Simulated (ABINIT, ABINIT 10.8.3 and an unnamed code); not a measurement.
# Do two plane-wave codes agree on CdSe (F-43m)?

Wanted: a cross-check of GW on CdSe (F-43m) between programs and kinds of potentials.

Main program and level: ABINIT 10.8.3 and the unnamed code; PBE and many-body steps on it, plane waves.

Most raw output is cut from this account.

## (1) The starting structure

Symmetry: F-43m, No. 216, cubic system. The conventional cell has a = 6.141 Å, b = 6.141 Å, c = 6.141 Å, α = 90.00°, β = 90.00°, γ = 90.00°. Cd has 4 Se at 2.66 Å nearest. Se has 4 Cd at 2.66 Å nearest. Farther neighbours and most contacts between anions are not listed.

Structure file:

```cif
data_structure
_symmetry_space_group_name_H-M 'P 1'
_symmetry_Int_Tables_number 1
_cell_length_a 4.3420
_cell_length_b 4.3420
_cell_length_c 4.3420
_cell_angle_alpha 60.000
_cell_angle_beta 60.000
_cell_angle_gamma 60.000
_cell_volume 57.88
loop_
_atom_site_label
_atom_site_type_symbol
_atom_site_fract_x
_atom_site_fract_y
_atom_site_fract_z
_atom_site_occupancy
Cd1 Cd 0.00000 0.00000 0.00000 1
Se2 Se 0.75000 0.75000 0.75000 1
```

The cell and positions are those that the Materials Project relaxed with its own functionals (PBE, PBE+U or r2SCAN), kept fixed.

## (2) Empty states on the mesh, 4×4×4 mesh, 591 bands

This step: ABINIT 10.8.3; DFT, PBE, plane waves, norm-conserving pseudopotentials.

The sums over transitions need many empty states on a uniform mesh; this step solves for them.

run.abi

```
acell 3*1.0 Angstrom
rprim 
  -0.000000000000 3.070271198600 3.070271198600
  3.070271198600 -0.000000000000 3.070271198600
  3.070271198600 3.070271198600 0.000000000000
ntypat 2
znucl 48 34
natom 2
typat 1 2
xred 
  0.000000000000 0.000000000000 0.000000000000
  0.750000000000 0.750000000000 0.750000000000
pp_dirpath "pseudos"
pseudos "Cd.upf, Se.upf"
ecut 48
ngkpt 4 4 4
nshiftk 1
shiftk 0 0 0
kptopt 1
chksymbreak 0
iscf -2
irdden 1
istwfk *1
nband 591
nbdbuf 52
tolwfr 1e-09
nstep 60
prtvol 0
indata_prefix "in"
outdata_prefix "out"
tmpdata_prefix "tmp"
```

Started as:

```console
$ OMP_NUM_THREADS=1 mpirun -n 8 abinit run.abi > log
```

This step gave:

```yaml
gap: 0.5472 eV
k_of_the_valence_top: 0, 0, 0
k_of_the_conduction_bottom: 0, 0, 0
least_direct_gap: 0.5472 eV
k_points_computed: 8
lowest_point_of_the_top_converged_band_above_the_valence_top: 233.1278 eV
```

On this mesh the gap is 0.547 eV.

The density comes from a self-consistent run that is not shown.

## (3) Screening, 4×4×4 mesh, 232 bands, screening to 247.6 eV

The RPA dielectric matrix is built and inverted for each q.

This step: RPA screening on PBE, plane waves, norm-conserving pseudopotentials.

run.abi: that of step 2 with these lines changed.

```diff
@@ -20,10 +20,11 @@
 chksymbreak 0
-iscf -2
-irdden 1
 istwfk *1
-nband 591
-nbdbuf 52
-tolwfr 1e-09
-nstep 60
-prtvol 0
+occopt 1
+irdwfk 1
+optdriver 3
+nband 232
+ecuteps 9.1
+inclvkb 2
+awtr 1
+symchi 1
 indata_prefix "in"
```

This step gave:

```yaml
eps_infinity_with_local_fields_on_this_mesh_along_the_program_s_q_direction: 50.85
the_same_without_local_fields: 52.68
plasma_frequency: 32.37 eV
plane_waves_in_the_screening_matrix: 531
```

Local fields lower ε∞ by 3 %.

## (4) ABINIT, norm-conserving, Godby-Needs plasmon pole

The self-energy is evaluated for the states that the input lists, and the levels follow from it, in one-shot runs by the linearised quasiparticle equation.

This step: G0W0 on PBE, plane waves, norm-conserving pseudopotentials.

run.abi: that of step 3 with these lines changed.

```diff
@@ -23,8 +23,15 @@
 irdwfk 1
-optdriver 3
+optdriver 4
 nband 232
+gwcalctyp 0
+ecutsigx 48
+symsigma 1
+nkptgw 1
+kptgw 
+  0.0000000000 0.0000000000 0.0000000000
+bdgw 
+  20 26
 ecuteps 9.1
-inclvkb 2
-awtr 1
-symchi 1
+irdscr 1
+ppmodel 1
 indata_prefix "in"
```

This step gave:

- G0W0 gap on the points computed: 1.185 eV
- starting gap on the mesh: 0.5472 eV
- k of the valence top: 0, 0, 0
- k of the conduction bottom: 0, 0, 0
- Z at the valence top: 0.791
- Z at the conduction bottom: 0.814
- least direct G0W0 gap on the computed points: 1.185 eV

The gap on the mesh goes from 0.55 eV to 1.19 eV, a correction of +0.64 eV.

## (5) the unnamed code, norm-conserving, Godby-Needs plasmon pole

This step: unnamed code; G0W0 on PBE, plane waves, norm-conserving pseudopotentials.

G0W0 replaces the xc potential by the self-energy, built once from these orbitals. Only a window of levels is corrected, while the sums run over the empty bands that the input names.

input.yaml

```yaml
crystal:
  lattice:
    - [0.0, 3.0702711986, 3.0702711986]
    - [3.0702711986, 0.0, 3.0702711986]
    - [3.0702711986, 3.0702711986, 0.0]
  atoms:
    - { symbol: Cd, position: [0.0, 0.0, 0.0] }
    - { symbol: Se, position: [0.75, 0.75, 0.75] }
kpoints:
  mp_grid: { grid: [4, 4, 4] }
hamiltonian:
  xc: pbe
  pseudopotentials: { kind: nc, accuracy: stringent }
scf:
  occupations: { method: fixed }
gw:
  n_empty_bands: 210
  ecut_chi: 247.62
  qp_bands: [v2, c2]
  qp_kpoints: [[0.0, 0.0, 0.0]]
  screening: { model: godby_needs }
  pair_densities: pseudo
  plasmon_pole_fit_frequency: 32.3745
basis:
  ecutwfc: 1306.15
```

Started as:

```console
$ dft run input.yaml --threads 8 --pin off --max-ram 14745MiB --backend cpu --events-out ev --progress --plain --runs-dir out
```

Wall time 11 s (8 threads); peak memory 2.9 GiB; 75 s of CPU time.

Numbers from this step:

| Property | Result |
| --- | --- |
| G0W0 gap on the points computed | 1.131 eV |
| starting gap on the mesh | 0.5338 eV |
| Z at the valence top | 0.7884 |
| Z at the conduction bottom | 0.8130 |
| k of the valence top | 0, 0, 0 |
| k of the conduction bottom | 0, 0, 0 |
| gap by the linearised equation | 1.135 eV |

Against G0W0 in ABINIT (4×4×4 mesh, 232 bands, screening to 247.6 eV, Godby-Needs plasmon pole), the gap moves by −0.054 eV.

## (6) the unnamed code, PAW, contour deformation

This step: G0W0 on PBE, plane waves, PAW.

input.yaml, the sections that differ from step 5:

```yaml
hamiltonian:
  xc: pbe
gw:
  n_empty_bands: 210
  ecut_chi: 247.62
  qp_bands: [v2, c2]
  qp_kpoints: [[0.0, 0.0, 0.0]]
  screening: { model: contour_deformation }
# crystal, kpoints, scf: as in step 5
# basis: removed
```

The job ended after 13 s (8 threads; peak memory 1.4 GiB; 87 s of CPU time).

Numbers from this step:

| Item | Value |
| --- | --- |
| G0W0 gap on the points computed | 1.106 eV |
| starting gap on the mesh | 0.5353 eV |
| Z at the valence top | 0.7097 |
| Z at the conduction bottom | 0.7404 |
| k of the valence top | 0, 0, 0 |
| k of the conduction bottom | 0, 0, 0 |
| gap by the linearised equation | 1.136 eV |

Against G0W0 in ABINIT (4×4×4 mesh, 232 bands, screening to 247.6 eV, Godby-Needs plasmon pole), the gap moves by −0.079 eV.

## (7) the unnamed code, norm-conserving, contour deformation

This step: G0W0 on PBE, plane waves, norm-conserving pseudopotentials.

input.yaml: that of step 6 with these lines changed.

```diff
@@ -12,2 +12,3 @@
   xc: pbe
+  pseudopotentials: { kind: nc, accuracy: stringent }
 scf:
@@ -20 +21,4 @@
   screening: { model: contour_deformation }
+  pair_densities: pseudo
+basis:
+  ecutwfc: 1306.15
```

Run time: 20 s. Hardware: 8 threads; peak memory 2.9 GiB; 2.2 min of CPU time.

Numbers from this step:

| Item | Value |
| --- | --- |
| G0W0 gap on the points computed | 1.031 eV |
| starting gap on the mesh | 0.5338 eV |
| k of the valence top | 0, 0, 0 |
| k of the conduction bottom | 0, 0, 0 |
| gap by the linearised equation | 1.066 eV |

Against G0W0 in the unnamed code (4×4×4 mesh, 228 bands, screening to 247.62 eV, contour deformation), the gap moves by −0.074 eV.

## (8) Side by side

Times are wall times on the hardware named with each run, good to a factor of about two.

| run | mesh | bands | screening cutoff (eV) | DFT gap (eV) | gap on the mesh (eV) | direct (eV) | ε∞ used | time |
| --- | --- | --- | --- | --- | --- | --- | --- | --- |
| ABINIT, norm-conserving, Godby-Needs plasmon pole | 4×4×4 | 232 | 247.6 | 0.547 | 1.185 | 1.185 | 50.85 | - |
| unnamed code, norm-conserving, Godby-Needs plasmon pole | 4×4×4 | 232 | 247.62 | 0.534 | 1.131 | - | 52.39 | 11 s |
| unnamed code, PAW, contour deformation | 4×4×4 | 228 | 247.62 | 0.535 | 1.106 | - | 51.92 | 13 s |
| unnamed code, norm-conserving, contour deformation | 4×4×4 | 232 | 247.62 | 0.534 | 1.031 | - | 52.39 | 20 s |

## (9) What came out

- ABINIT, norm-conserving, Godby-Needs plasmon pole: 1.185 eV
- unnamed code, norm-conserving, Godby-Needs plasmon pole: 1.131 eV
- unnamed code, PAW, contour deformation: 1.106 eV
- unnamed code, norm-conserving, contour deformation: 1.031 eV
- known limits: not at the basis limit; mesh may overstate the screening; no spin-orbit coupling; coarse k mesh

**Reading.** The unnamed code, norm-conserving, Godby-Needs plasmon pole lies −0.054 eV from ABINIT, norm-conserving, Godby-Needs plasmon pole; the starts differ by −0.013 eV and the shifts by −0.040 eV. The unnamed code, PAW, contour deformation lies −0.079 eV from ABINIT, norm-conserving, Godby-Needs plasmon pole; the starts differ by −0.012 eV and the shifts by −0.067 eV. The unnamed code solves the quasiparticle equation for its root while ABINIT linearises it; linearised, the unnamed code gives 1.136 eV, −0.049 eV from ABINIT. The unnamed code, norm-conserving, contour deformation lies −0.154 eV from ABINIT, norm-conserving, Godby-Needs plasmon pole; the starts differ by −0.013 eV and the shifts by −0.140 eV. The unnamed code solves the quasiparticle equation for its root while ABINIT linearises it; linearised, the unnamed code gives 1.066 eV, −0.119 eV from ABINIT. Rows with PAW differ in potentials and in the treatment of core-valence exchange; only pairs with norm-conserving files and the same frequency model test the programs themselves. The unnamed code builds its density on the GW mesh itself and its time holds the whole chain; ABINIT read a density from a denser mesh. Bands and cutoff are finite, so the gap is not at the basis limit. The miss can reach some tenths of an eV and take either sign; the mesh is an error of its own. In the G0W0 runs levels were corrected at 1 k point alone, so a gap called «on the mesh» is the least over those, and an edge elsewhere would be missed. The 4×4×4 mesh is coarse for this cell (its supercell is 17 Å along the shortest edge). The RPA ε∞ on it, from the PBE start, is 52.39; such meshes misread the long-range screening, most where the gap is narrow. The RPA ε∞ on this mesh reaches over 25; with a narrow direct gap a coarse mesh can overstate it, and the correction is then too small. The many-body steps are scalar-relativistic: spin-orbit coupling is not in them.

[Paths, hosts, dates, memory and timing lines, banners, echoed tables and standing remarks are left out of the program output.]

[Logs are printed without paths, hosts, clocks, repeated set-up lines and the standing remarks that a program may print on its own settings, such as how far it seeks lower states.]

[Runs of the session that timed out or met a known fault of the program may be left out.]

[Hosts, paths, dates, database ids (printed as entryN), source tags and the programs' standing remarks are cut or masked in the printed files.]

[G0W0 gaps are taken among the corrected bands and points alone; a level outside them can change the order at an edge.]

[Where the unnamed code stands beside ABINIT at settings called matched, ABINIT's density can come from a denser mesh and the files from another edition; pairs whose starting gaps differed by over 0.03 eV were left out, so agreement reads better than it is.]
